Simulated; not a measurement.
# Te_N (0) in a 72-atom cell of GaN (P6_3mc)

One charge state (0) of a substitutional impurity in GaN (P6_3mc), run in a cell of 72 host atoms with 1 N taken out and 1 Te put in.

Method: plane-wave PAW DFT, r2SCAN; relaxation and single points of a defect supercell.

## 1. Set-up

The cell holds 72 atoms: 36 Ga, 35 N and 1 Te. Its edges and angles: a = 9.550 Å, b = 9.550 Å, c = 10.368 Å, α = 90.0°, β = 90.0°, γ = 120.0°. It derives from GaN (space group P6_3mc). Nearest the centre at fractional (0.556, 0.444, 0.438): Te35 at 0.00 Å, Ga26 at 1.95 Å, Ga58 at 1.95 Å, Ga34 at 1.95 Å, Ga33 at 1.95 Å, N28 at 3.18 Å, N32 at 3.18 Å, N60 at 3.18 Å.

Coordinates:

```xyz
72
Lattice="9.5498 0.0000 0.0000 -4.7749 8.2704 0.0000 0.0000 0.0000 10.3677" Properties=species:S:1:pos:R:3 pbc="T T T"
Ga    1.5916    0.9189    2.5873
Ga    0.0000    1.8379    5.1792
N     1.5916    0.9189    4.5405
N     0.0000    1.8379    1.9486
Ga    1.5916    0.9189    7.7711
Ga    0.0000    1.8379   10.3630
N     1.5916    0.9189    9.7243
N     0.0000    1.8379    7.1324
Ga    0.0000    3.6757    2.5873
Ga   -1.5916    4.5947    5.1792
N     0.0000    3.6757    4.5405
N    -1.5916    4.5947    1.9486
Ga    0.0000    3.6757    7.7711
Ga   -1.5916    4.5947   10.3630
N     0.0000    3.6757    9.7243
N    -1.5916    4.5947    7.1324
Ga   -1.5916    6.4325    2.5873
Ga   -3.1833    7.3515    5.1792
N    -1.5916    6.4325    4.5405
N    -3.1833    7.3515    1.9486
Ga   -1.5916    6.4325    7.7711
Ga   -3.1833    7.3515   10.3630
N    -1.5916    6.4325    9.7243
N    -3.1833    7.3515    7.1324
Ga    4.7749    0.9189    2.5873
Ga    3.1833    1.8379    5.1792
N     4.7749    0.9189    4.5405
N     3.1833    1.8379    1.9486
Ga    4.7749    0.9189    7.7711
Ga    3.1833    1.8379   10.3630
N     4.7749    0.9189    9.7243
N     3.1833    1.8379    7.1324
Ga    3.1833    3.6757    2.5873
Ga    1.5916    4.5947    5.1792
Te    3.1833    3.6757    4.5405
N     1.5916    4.5947    1.9486
Ga    3.1833    3.6757    7.7711
Ga    1.5916    4.5947   10.3630
N     3.1833    3.6757    9.7243
N     1.5916    4.5947    7.1324
Ga    1.5916    6.4325    2.5873
Ga    0.0000    7.3515    5.1792
N     1.5916    6.4325    4.5405
N     0.0000    7.3515    1.9486
Ga    1.5916    6.4325    7.7711
Ga    0.0000    7.3515   10.3630
N     1.5916    6.4325    9.7243
N     0.0000    7.3515    7.1324
Ga    7.9582    0.9189    2.5873
Ga    6.3665    1.8379    5.1792
N     7.9582    0.9189    4.5405
N     6.3665    1.8379    1.9486
Ga    7.9582    0.9189    7.7711
Ga    6.3665    1.8379   10.3630
N     7.9582    0.9189    9.7243
N     6.3665    1.8379    7.1324
Ga    6.3665    3.6757    2.5873
Ga    4.7749    4.5947    5.1792
N     6.3665    3.6757    4.5405
N     4.7749    4.5947    1.9486
Ga    6.3665    3.6757    7.7711
Ga    4.7749    4.5947   10.3630
N     6.3665    3.6757    9.7243
N     4.7749    4.5947    7.1324
Ga    4.7749    6.4325    2.5873
Ga    3.1833    7.3515    5.1792
N     4.7749    6.4325    4.5405
N     3.1833    7.3515    1.9486
Ga    4.7749    6.4325    7.7711
Ga    3.1833    7.3515   10.3630
N     4.7749    6.4325    9.7243
N     3.1833    7.3515    7.1324
```

The host's dielectric constants go in as inputs: (5.83, 5.83, 6.02) for the electrons alone, (10.10, 10.10, 11.19) with the ions, computed on the host (DFPT, PBEsol, on the r2SCAN cell), and a cell off the functional's own equilibrium shifts the ionic part.

The cell's shortest repeat is 9.5 Å.

The total moment is held at 1 μB.

## 2. Relaxing the atoms, r2SCAN

Random displacements of about 0.05 Å break the site symmetry at the start, so that the relaxation can reach a distorted minimum if there is one. Forces are taken at one point at (¼, ¼, ¼). The electron count is odd, so at least one spin is unpaired; this run locks the moment at 1 μB.

q0_M1.relax/input.yaml reads:

```yaml
crystal:
  lattice:
    - [3.18327254, 0.0, 0.0]
    - [-1.59163627, 2.75679489, 0.0]
    - [0.0, 0.0, 5.18383161]
  atoms:
    - { symbol: Ga, position: [0.66666667, 0.33333333, 0.49910624] }
    - { symbol: Ga, position: [0.33333333, 0.66666667, 0.99910624] }
    - { symbol: "N", position: [0.66666667, 0.33333333, 0.87589376] }
    - { symbol: "N", position: [0.33333333, 0.66666667, 0.37589376] }
  supercell: [3, 3, 2]
  defects: [{ substitution: { at: 34, symbol: Te } }]
basis:
  ecutwfc: 500
  xc_grid: 2
hamiltonian:
  xc: r2scan
  pseudopotentials: { kind: paw, paw: { folder: soft_1 } }
kpoints:
  mp_grid: { grid: [1, 1, 1], shift: [0.25, 0.25, 0.25] }
magnetization:
  spin_polarized: true
  initial_magnetization: 1
  spin_locking: { lock_magnetization: hard }
scf:
  occupations: { method: fixed }
  max_iter: 60
output:
  forces: true
  charged_corrections: { epsilon: [5.83, 5.83, 6.02], static_epsilon: [10.1, 10.1, 11.19] }
relax:
  f_tol: 0.02
  max_steps: 80
  random_displacement: { amplitude: 0.05, seed: 3700 }
checkpoint:
  write: "../q0_M1.relax.run"
  compress: false
  write_wavefunctions: true
  write_every: 100000
```

Launch:

```sh
dft run input.yaml --threads 4 --pin off --max-ram 15073MiB --backend cpu --events-out ev --progress --plain --runs-dir out
```

Numbers of over 12 decimals in the logs are rounded to 6 here.

The program printed:

```text
[... repeated set-up lines and file paths are left out, and long positions are rounded to six places ...]
Warning: This run holds its total moment fixed (magnetization.spin_locking.lock_magnetization: hard) and mixes its density by anderson or broyden (scf.mixing.algorithm, typed or taken by auto). [...]
Engine: dft, aarch64-unknown-linux-gnu
Pseudopotentials: kind: paw
Pseudopotential: Ga, paw, valence charge 13, recommended cutoff 500 eV (meta_gga), soft_1/Ga.paw
Pseudopotential: N, paw, valence charge 5, recommended cutoff 500 eV (meta_gga), soft_1/N.paw
Pseudopotential: Te, paw, valence charge 16, recommended cutoff 500 eV (meta_gga), soft_1/Te.paw
Functional definition: r2SCAN
  parameter k0 = 0.174
  parameter k1 = 0.065
  parameter a1 = 4.9479
  exchange = r2scan_x(k0 = k0, k1 = k1, a1 = a1)
  correlation = r2scan_c
Crystal: 72 atoms, lattice volume = 818.845 Å³
Basis set: ecut = 500 eV, 20899 PW (Γ), exchange–correlation on 144×144×160 points (8 copies of the dense FFT grid, shifted against one another)
Bands: 402, of which v1, the nominal top of the filled ones, is band 330 counted from 1 (329 counted from 0)
Symmetry: 1 space group operations
k-points: 1
Non-local potential: Ga, projectors of the file, l = 0: 2, l = 1: 2, l = 2: 3, l = 3: 1
Non-local potential: N, projectors of the file, l = 0: 2, l = 1: 2, l = 2: 1
Non-local potential: Te, projectors of the file, l = 0: 2, l = 1: 2, l = 2: 2, l = 3: 1
PAW form: soft (Blöchl's): semilocal exchange-correlation on the pseudo side does not see the compensation charge
PAW frozen core: Ga, regenerated for the run's functional (the file was generated under x = pbe(κ = 0.804, μ = 0.219515), c = pbe(β = 0.066725))
PAW frozen core: N, regenerated for the run's functional (the file was generated under x = pbe(κ = 0.804, μ = 0.219515), c = pbe(β = 0.066725))
PAW frozen core: Te, regenerated for the run's functional (the file was generated under x = pbe(κ = 0.804, μ = 0.219515), c = pbe(β = 0.066725))
PAW one-centre angular grid: Ga, 590 points (default); XC on 160 Gauss nodes
PAW one-centre angular grid: N, 302 points (default); XC on 160 Gauss nodes
PAW one-centre angular grid: Te, 590 points (default); XC on 160 Gauss nodes
Initial density: superposition of atomic densities (chi_scale 0.1, normalization cell, long waves kept (reshape's long-wave potential 0.17 eV rms))
Starting moments: Σ|m| = 1 μB on 72 of 72 sites
Initial wavefunctions: pseudopotential atomic-orbital guess
Functional: x = r2scan, c = r2scan; τ floored in thin density (d = 2e-4 eV/Å³)
SCF iter   1: F=—  HF=-156953.559401 eV  |F-HF|=—  |Δ(HF+E_count)|=         —  Δρ=5.80e-2 (↑5.63e-2 ↓5.80e-2)  dr2=8.74e1  dr2_τ=2.54e0  dr2_m=2.08e-2  M=1.000 μB ∫|m|=1.036 μB  β_m=1.20  ethr=3.10e-3  ⟨swp⟩=5.0  Hψ=2780  notcnv=0  defer=136
preconditioner: auto → Resta (q_TF=auto, 2.631 Å⁻¹)  ε∞=4.4  [insulator: Δε(μ)=0.753 eV  Ē_g=17.972 eV  n_scr=236 (ndim 8)  ℏωp=33.1 eV  f_vac=0.000  ε∞_Penn≈4.4]
spin=Collinear: Resta preconditioning applied to the charge; magnetization (m = ρ↑ − ρ↓) channel mixes plain (no charge-response kernel on spin).
SCF iter   2: F=—  HF=-156939.664321 eV  |F-HF|=—  |Δ(HF+E_count)|=    1.39e1  Δρ=3.63e-2 (↑3.63e-2 ↓3.59e-2)  dr2=3.07e1  dr2_τ=1.30e-1  dr2_m=5.87e-4  M=1.000 μB ∫|m|=1.104 μB  β_m=1.20  ethr=3.10e-3  ⟨swp⟩=3.0  Hψ=1304  notcnv=0  defer=130  κ⁻¹=1.0e0(r=1)
SCF iter   3: F=—  HF=-156937.482686 eV  |F-HF|=—  |Δ(HF+E_count)|=    2.18e0  Δρ=1.69e-2 (↑1.66e-2 ↓1.69e-2)  dr2=5.02e0  dr2_τ=2.87e-2  dr2_m=7.03e-4  M=1.000 μB ∫|m|=1.123 μB  β_m=1.20  ethr=3.10e-3  ⟨swp⟩=3.0  Hψ=1309  notcnv=0  defer=135  κ⁻¹=7.4e-2(r=2)
SCF iter   4: F=—  HF=-156937.474803 eV  |F-HF|=—  |Δ(HF+E_count)|=   7.88e-3  Δρ=9.37e-3 (↑9.37e-3 ↓9.23e-3)  dr2=1.61e0  dr2_τ=1.49e-2  dr2_m=1.61e-4  M=1.000 μB ∫|m|=1.111 μB  β_m=1.20  ethr=7.61e-4  ⟨swp⟩=2.0  Hψ=783  notcnv=0  defer=140  κ⁻¹=1.0e-2(r=3)
SCF iter   5: F=—  HF=-156937.381901 eV  |F-HF|=—  |Δ(HF+E_count)|=   9.29e-2  Δρ=2.38e-3 (↑2.38e-3 ↓2.13e-3)  dr2=7.70e-2  dr2_τ=5.25e-4  dr2_m=4.45e-4  M=1.000 μB ∫|m|=1.105 μB  β_m=1.20  ethr=2.45e-4  ⟨swp⟩=3.0  Hψ=1334  notcnv=0  defer=141  κ⁻¹=1.6e-4(r=4)
SCF iter   6: F=—  HF=-156937.427385 eV  |F-HF|=—  |Δ(HF+E_count)|=   4.55e-2  Δρ=1.63e-3 (↑1.38e-3 ↓1.63e-3)  dr2=3.29e-2  dr2_τ=1.72e-4  dr2_m=2.85e-4  M=1.000 μB ∫|m|=1.121 μB  β_m=1.20  ethr=1.17e-5  ⟨swp⟩=3.0  Hψ=1115  notcnv=0  defer=141  κ⁻¹=1.4e-4(r=5)
SCF iter   7: F=—  HF=-156937.449285 eV  |F-HF|=—  |Δ(HF+E_count)|=   2.19e-2  Δρ=3.96e-4 (↑3.96e-4 ↓2.99e-4)  dr2=2.25e-3  dr2_τ=2.10e-5  dr2_m=1.07e-4  M=1.000 μB ∫|m|=1.121 μB  β_m=1.20  ethr=5.00e-6  ⟨swp⟩=2.5  Hψ=1329  notcnv=0  defer=141  κ⁻¹=4.5e-5(r=6)
SCF iter   8: F=—  HF=-156937.449846 eV  |F-HF|=—  |Δ(HF+E_count)|=   5.62e-4  Δρ=1.76e-4 (↑1.76e-4 ↓1.75e-4)  dr2=5.47e-4  dr2_τ=4.60e-6  dr2_m=2.73e-6  M=1.000 μB ∫|m|=1.114 μB  β_m=1.20  ethr=3.42e-7  ⟨swp⟩=2.0  Hψ=1457  notcnv=0  defer=141  κ⁻¹=1.0e-5(r=7)
SCF iter   9: F=—  HF=-156937.450506 eV  |F-HF|=—  |Δ(HF+E_count)|=   6.60e-4  Δρ=8.89e-5 (↑8.29e-5 ↓8.89e-5)  dr2=9.38e-5  dr2_τ=1.32e-6  dr2_m=2.01e-6  M=1.000 μB ∫|m|=1.114 μB  β_m=1.20  ethr=8.30e-8  ⟨swp⟩=2.0  Hψ=1336  notcnv=0  defer=141  κ⁻¹=1.5e-6(r=8)
SCF iter  10: F=—  HF=-156937.450811 eV  |F-HF|=—  |Δ(HF+E_count)|=   3.04e-4  Δρ=4.88e-5 (↑4.88e-5 ↓4.52e-5)  dr2=2.76e-5  dr2_τ=2.95e-7  dr2_m=1.13e-7  M=1.000 μB ∫|m|=1.114 μB  β_m=1.20  ethr=1.42e-8  ⟨swp⟩=2.0  Hψ=1324  notcnv=0  defer=141  κ⁻¹=6.0e-7(r=8)
SCF iter  11: F=—  HF=-156937.450896 eV  |F-HF|=—  |Δ(HF+E_count)|=   8.54e-5  Δρ=2.67e-5 (↑2.47e-5 ↓2.67e-5)  dr2=1.00e-5  dr2_τ=6.98e-8  dr2_m=7.66e-8  M=1.000 μB ∫|m|=1.114 μB  β_m=1.20  ethr=1.52e-9  ⟨swp⟩=4.0  Hψ=2674  notcnv=0  κ⁻¹=8.8e-7(r=8)
SCF iter  12: F=-156937.450910 eV  HF=-156937.450910 eV  |F-HF|=4.12e-7  |Δ(HF+E_count)|=   1.36e-5  Δρ=1.19e-5 (↑1.19e-5 ↓1.12e-5)  dr2=2.64e-6  dr2_τ=1.77e-8  dr2_m=2.10e-8  M=1.000 μB ∫|m|=1.114 μB  ethr=1.52e-9  ⟨swp⟩=3.0  Hψ=2109  notcnv=0
SCF 1 converged in 12 iterations: F = -156937.450910 eV  dr2 = 2.64e-6
  greatest PAW one-centre occupation: 0.999 electrons in one spin orbital (limit 2), on the Te atom at site 34 (counted from 0), in its partial waves of l = 2
relax step   1: F+E_penalty+E_count = -156937.45090993 eV  Δ(F+E_penalty+E_count) = +0.000e0 eV  max|allowed force component| = 2.058e1 eV/Å  Δτ_max = 0.0000 Å  (12 SCF iters, dr2 threshold 1.00e-5 eV, accepted)
[... the SCF cycles and remarks between the steps are left out from here to the last step ...]
[...]
relax step   5: F+E_penalty+E_count = -156954.20770921 eV  Δ(F+E_penalty+E_count) = -2.979e-2 eV  max|allowed force component| = 1.534e-1 eV/Å  Δτ_max = 0.0549 Å  (7 SCF iters, dr2 threshold 1.99e-5 eV, accepted)
relax step   6: F+E_penalty+E_count = -156954.21078390 eV  Δ(F+E_penalty+E_count) = -3.075e-3 eV  max|allowed force component| = 4.977e-2 eV/Å  Δτ_max = 0.0074 Å  (7 SCF iters, dr2 threshold 1.47e-6 eV, accepted)
relax step   7: F+E_penalty+E_count = -156954.21104419 eV  Δ(F+E_penalty+E_count) = -2.603e-4 eV  max|allowed force component| = 3.179e-2 eV/Å  Δτ_max = 0.0113 Å  (8 SCF iters, accepted)
SCF iter   1: F=—  HF=-156954.210520 eV  |F-HF|=—  |Δ(HF+E_count)|=         —  Δρ=1.44e-4 (↑1.37e-4 ↓1.44e-4)  dr2=2.57e-4  dr2_τ=1.27e-4  dr2_m=1.82e-6  M=1.000 μB ∫|m|=1.128 μB  β_m=1.20  ethr=5.26e-7  ⟨swp⟩=4.0  Hψ=1817  notcnv=0  defer=141
SCF iter   2: F=—  HF=-156954.210807 eV  |F-HF|=—  |Δ(HF+E_count)|=   2.87e-4  Δρ=1.00e-4 (↑1.00e-4 ↓9.80e-5)  dr2=1.07e-4  dr2_τ=2.34e-7  dr2_m=5.53e-8  M=1.000 μB ∫|m|=1.128 μB  β_m=1.20  ethr=3.89e-8  ⟨swp⟩=2.0  Hψ=1529  notcnv=0  defer=139  κ⁻¹=1.0e0(r=1)
SCF iter   3: F=—  HF=-156954.210795 eV  |F-HF|=—  |Δ(HF+E_count)|=   1.20e-5  Δρ=5.52e-5 (↑5.35e-5 ↓5.52e-5)  dr2=3.29e-5  dr2_τ=1.03e-7  dr2_m=2.69e-8  M=1.000 μB ∫|m|=1.128 μB  β_m=1.20  ethr=1.63e-8  ⟨swp⟩=2.0  Hψ=981  notcnv=0  defer=131  κ⁻¹=1.1e-1(r=2)
SCF iter   4: F=—  HF=-156954.211310 eV  |F-HF|=—  |Δ(HF+E_count)|=   5.15e-4  Δρ=9.41e-6 (↑9.41e-6 ↓9.36e-6)  dr2=2.73e-6  dr2_τ=1.08e-8  dr2_m=1.38e-8  M=1.000 μB ∫|m|=1.128 μB  β_m=1.20  ethr=5.00e-9  ⟨swp⟩=2.0  Hψ=1314  notcnv=0  defer=131  κ⁻¹=3.2e-3(r=3)
SCF iter   5: F=—  HF=-156954.211311 eV  |F-HF|=—  |Δ(HF+E_count)|=   1.31e-6  Δρ=5.93e-6 (↑5.93e-6 ↓5.74e-6)  dr2=1.05e-6  dr2_τ=2.98e-9  dr2_m=6.99e-9  M=1.000 μB ∫|m|=1.128 μB  β_m=1.20  ethr=4.14e-10  ⟨swp⟩=2.0  Hψ=1252  notcnv=0  defer=131  κ⁻¹=1.6e-3(r=4)
SCF iter   6: F=—  HF=-156954.211311 eV  |F-HF|=—  |Δ(HF+E_count)|=   5.35e-7  Δρ=3.00e-6 (↑2.92e-6 ↓3.00e-6)  dr2=2.74e-7  dr2_τ=1.00e-9  dr2_m=3.64e-9  M=1.000 μB ∫|m|=1.128 μB  β_m=1.20  ethr=1.59e-10  ⟨swp⟩=2.0  Hψ=1252  notcnv=0  defer=131  κ⁻¹=4.3e-4(r=5)
SCF iter   7: F=-156954.211311 eV  HF=-156954.211311 eV  |F-HF|=9.37e-9  |Δ(HF+E_count)|=   7.45e-9  Δρ=1.32e-6 (↑1.32e-6 ↓1.28e-6)  dr2=5.92e-8  dr2_τ=1.85e-10  dr2_m=5.87e-10  M=1.000 μB ∫|m|=1.128 μB  ethr=1.52e-11  ⟨swp⟩=4.0  Hψ=2347  notcnv=0
SCF 8 converged in 7 iterations: F = -156954.211311 eV  dr2 = 5.92e-8
relax step   8: F+E_penalty+E_count = -156954.21131148 eV  Δ(F+E_penalty+E_count) = -2.673e-4 eV  max|allowed force component| = 9.531e-3 eV/Å  Δτ_max = 0.0045 Å  (7 SCF iters, accepted)
NSCF: frozen V_eff on 1 k-points
the band table was solved once a step of the walk had ended and its energy, with any forces and stress, was formed, with the checks that follow a solve (3058 applications of the Hamiltonian). They found nothing against the state; [...]
iter 1 solved again at ethr=8.98e-12 eV; its pass at ethr=3.10e-3 eV (dr2=5.92e-8 eV) is discarded
SCF iter   1: F=—  HF=-156954.211311 eV  |F-HF|=—  |Δ(HF+E_count)|=         —  Δρ=1.32e-6 (↑1.32e-6 ↓1.28e-6)  dr2=5.92e-8  dr2_τ=1.85e-10  dr2_m=5.87e-10  M=1.000 μB ∫|m|=1.128 μB  β_m=1.20  ethr=8.98e-12  ⟨swp⟩=1.0  Hψ=2236  notcnv=0
SCF iter   2: F=-156954.211311 eV  HF=-156954.211311 eV  |F-HF|=5.82e-11  |Δ(HF+E_count)|=   2.88e-9  Δρ=9.45e-7 (↑8.82e-7 ↓9.45e-7)  dr2=3.00e-8  dr2_τ=8.49e-11  dr2_m=5.26e-11  M=1.000 μB ∫|m|=1.128 μB  ethr=8.98e-12  ⟨swp⟩=2.0  Hψ=1471  notcnv=0
SCF 9 converged in 2 iterations: F = -156954.211311 eV  dr2 = 3.00e-8
NSCF: frozen V_eff on 1 k-points
the band table was solved once a step of the walk had ended and its energy, with any forces and stress, was formed, with the checks that follow a solve (2295 applications of the Hamiltonian). They found nothing against the state; [...]
SCF converged after 2 iterations
Stability not checked: this state was not tested for a lower state beside it, because the mixer in use, unlike msr1, does not test its closes by its own steps (another_mixer; see scf.mixing.algorithm and scf.lower_state_search)
Magnetization: 1.0000 μB (330.0000 up, 329.0000 down)
Absolute magnetization: 1.1014 μB (∫|ρ↑−ρ↓|, with the PAW one-centre terms)
Spin contamination: 0.0008 ħ² per cell (⟨S²⟩ above its minimum at these occupations)
Per-site moments (μB) at R_I (Å): [(0.00196335, 0.799837), (0.00284704, 0.798905), (0.013262, 0.787395), [... 69 left out ...]
Free energy (F): -156954.211311 eV
Harris-Foulkes:  -156954.211311 eV  (|F-HF|=5.82e-11)
Internal energy: -156954.211311 eV  (E = F + TS)
E sigma→0 (E₀):  -156954.211311 eV
Fermi energy:    13.543120 (↑ 13.543120, ↓ 9.887829) eV
--- Per-component energies (eV) ---
  E_band       = -551.330656
  E_kinetic    = 8738.670680
  E_local      = -51608.652761  (includes V_loc(G=0)·N_el)
  E_nonlocal   = -1875.055584
  E_hartree    = 32830.825737
  E_xc         = -4241.522301
  E_vxc        = -5089.176714  (∫ρ·V_xc dr)
  E_paw        = -81653.597150  (= ΣΔE_a)
  E_vpaw       = -16656.227011  (= ΣTr[D̂ρ^β])
  E_aug_tail   = 0.000982  (compensation charges beyond the density's cutoff)
  E_vtau       = 277.458794  (kinetic-family band-sum trace: ∫τ·v_τ [+ j·A + Jᵃ·Aᵃ] dr)
  E_ewald      = -59120.620666
  E_core_change = -24.260247  (= ΣΔE_core)
  E_smearing   = -0.000000  (= −TS)
  E_closure    = -0.000000  (closes the sum)
  Σ components = -156954.211311   (vs F -156954.211311, Δ=0.00e0)
--- Forces (eV/Å), atoms counted from 1 ---
  atom   1  Ga    -0.00192976    -0.00015412     0.00011566
  atom   2  Ga    -0.00084463     0.00127900    -0.00137799
  [... 23 atoms left out ...]
  atom  26  Ga     0.00256400    -0.00183414    -0.00379645
  [... 1 atom left out ...]
  atom  28  N      0.00073270     0.00445531     0.00052834
  [... 3 atoms left out ...]
  atom  32  N      0.00049364    -0.00243358     0.00259343
  atom  33  Ga     0.00078555     0.00036267     0.00771308
  atom  34  Ga    -0.00938106     0.00523217     0.00094412
  atom  35  Te     0.00060016     0.00158615    -0.00949241
  atom  36  N      0.00299985    -0.00195168     0.00039999
  [... 21 atoms left out ...]
  atom  58  Ga     0.00251408    -0.00191214    -0.00392692
  [... 1 atom left out ...]
  atom  60  N     -0.00274399    -0.00283960     0.00220125
  [... 3 atoms left out ...]
  atom  64  N      0.00308298     0.00105819     0.00300218
  [... 8 atoms left out ...]
  max |Σ_I F_I| component: 2.68e-3 eV/Å
--- Band table (eV) ---
  k-point 0 ↑: bands = ["-26.3720", "-26.3698", "-26.3629", "-26.3331", [... 394 left out ...] "19.0591", "19.1714", "19.2409", "19.3375"]
  k-point 0 ↓: bands = ["-26.3718", "-26.3695", "-26.3630", "-26.3331", [... 394 left out ...] "19.0936", "19.2074", "19.2735", "19.3720"]
--- Relaxed structure (8 steps of the walk, 8 accepted, 0 SCFs on fresh bases) ---
  F+E_penalty+E_count = -156954.21131148 eV   max|allowed force component| = 9.531e-3 eV/Å
  atoms:
    - { symbol: Ga, position: [0.222249, 0.110415, 0.248727] }
    - { symbol: Ga, position: [0.109845, 0.221796, 0.500432] }
    [... 23 atoms left out ...]
    - { symbol: Ga, position: [0.419984, 0.174746, 0.516829] }
    [... 1 atom left out ...]
    - { symbol: N, position: [0.439891, 0.213589, 0.177769] }
    [... 3 atoms left out ...]
    - { symbol: N, position: [0.440794, 0.215760, 0.698727] }
    - { symbol: Ga, position: [0.555612, 0.444169, 0.195936] }
    - { symbol: Ga, position: [0.418360, 0.580889, 0.517157] }
    - { symbol: Te, position: [0.555593, 0.446020, 0.431848] }
    - { symbol: N, position: [0.440347, 0.559602, 0.177491] }
    [... 21 atoms left out ...]
    - { symbol: Ga, position: [0.827074, 0.580534, 0.517092] }
    [... 1 atom left out ...]
    - { symbol: N, position: [0.786285, 0.559905, 0.177492] }
    [... 3 atoms left out ...]
    - { symbol: N, position: [0.783846, 0.558759, 0.698682] }
    [... 8 atoms left out ...]
```

It took 9 min on 4 threads of Arm Neoverse V2, shared host; peak memory 5 GiB.

Relaxation path:

```
step  energy less that of the first step (eV)  largest force component (eV/Å)
   1                                   0.0000                         20.5756
   2                                 -11.0764                          8.1874
   3                                 -15.8797                          2.8478
   4                                 -16.7270                          0.5639
   5                                 -16.7568                          0.1534
   6                                 -16.7599                          0.0498
   7                                 -16.7601                          0.0318
   8                                 -16.7604                          0.0095
```

The atoms that moved most (Å, from the sites as typed, ahead of the random displacement, the mean shift of all atoms taken out):

```
atom      dx      dy      dz  length
Ga33   0.005  -0.003  -0.560   0.560
Ga34  -0.367   0.209   0.179   0.458
Ga58   0.355   0.206   0.178   0.447
Ga26  -0.004  -0.393   0.175   0.431
 N60   0.064   0.035  -0.112   0.134
 N28   0.001  -0.072  -0.109   0.131
 N36  -0.055   0.033  -0.112   0.129
 N32  -0.001  -0.054   0.108   0.121
```

The largest force component ends at 0.0095 eV/Å, within the tolerance of 0.02 eV/Å. The energy fell by 16.76 eV, counted from the randomly displaced start.

Neighbours of Te35 at the end:

```
atom  distance (Å)
Ga26         2.410
Ga58         2.413
Ga34         2.418
Ga33         2.446
 N43         3.235
 N67         3.237
 N11         3.242
 N36         3.246
 N59         3.251
  N3         3.252
 N60         3.255
 N27         3.255
 N28         3.261
Ga37         3.290
```

(Continued in part 2 of 2.)

[Logs are printed without paths, hosts, clocks, repeated set-up lines and the standing remarks that a program may print on its own settings, such as how far it seeks lower states.]

[Hosts, paths, dates, database ids (printed as entryN), source tags and the programs' standing remarks are cut or masked in the printed files.]

[A defect's name tells the site on which it was built; relaxed atoms can leave that site.]

[For some hosts the program warned that the k-mesh of the response run may be too coarse for force constants and the static dielectric constant; such warnings are not shown here.]
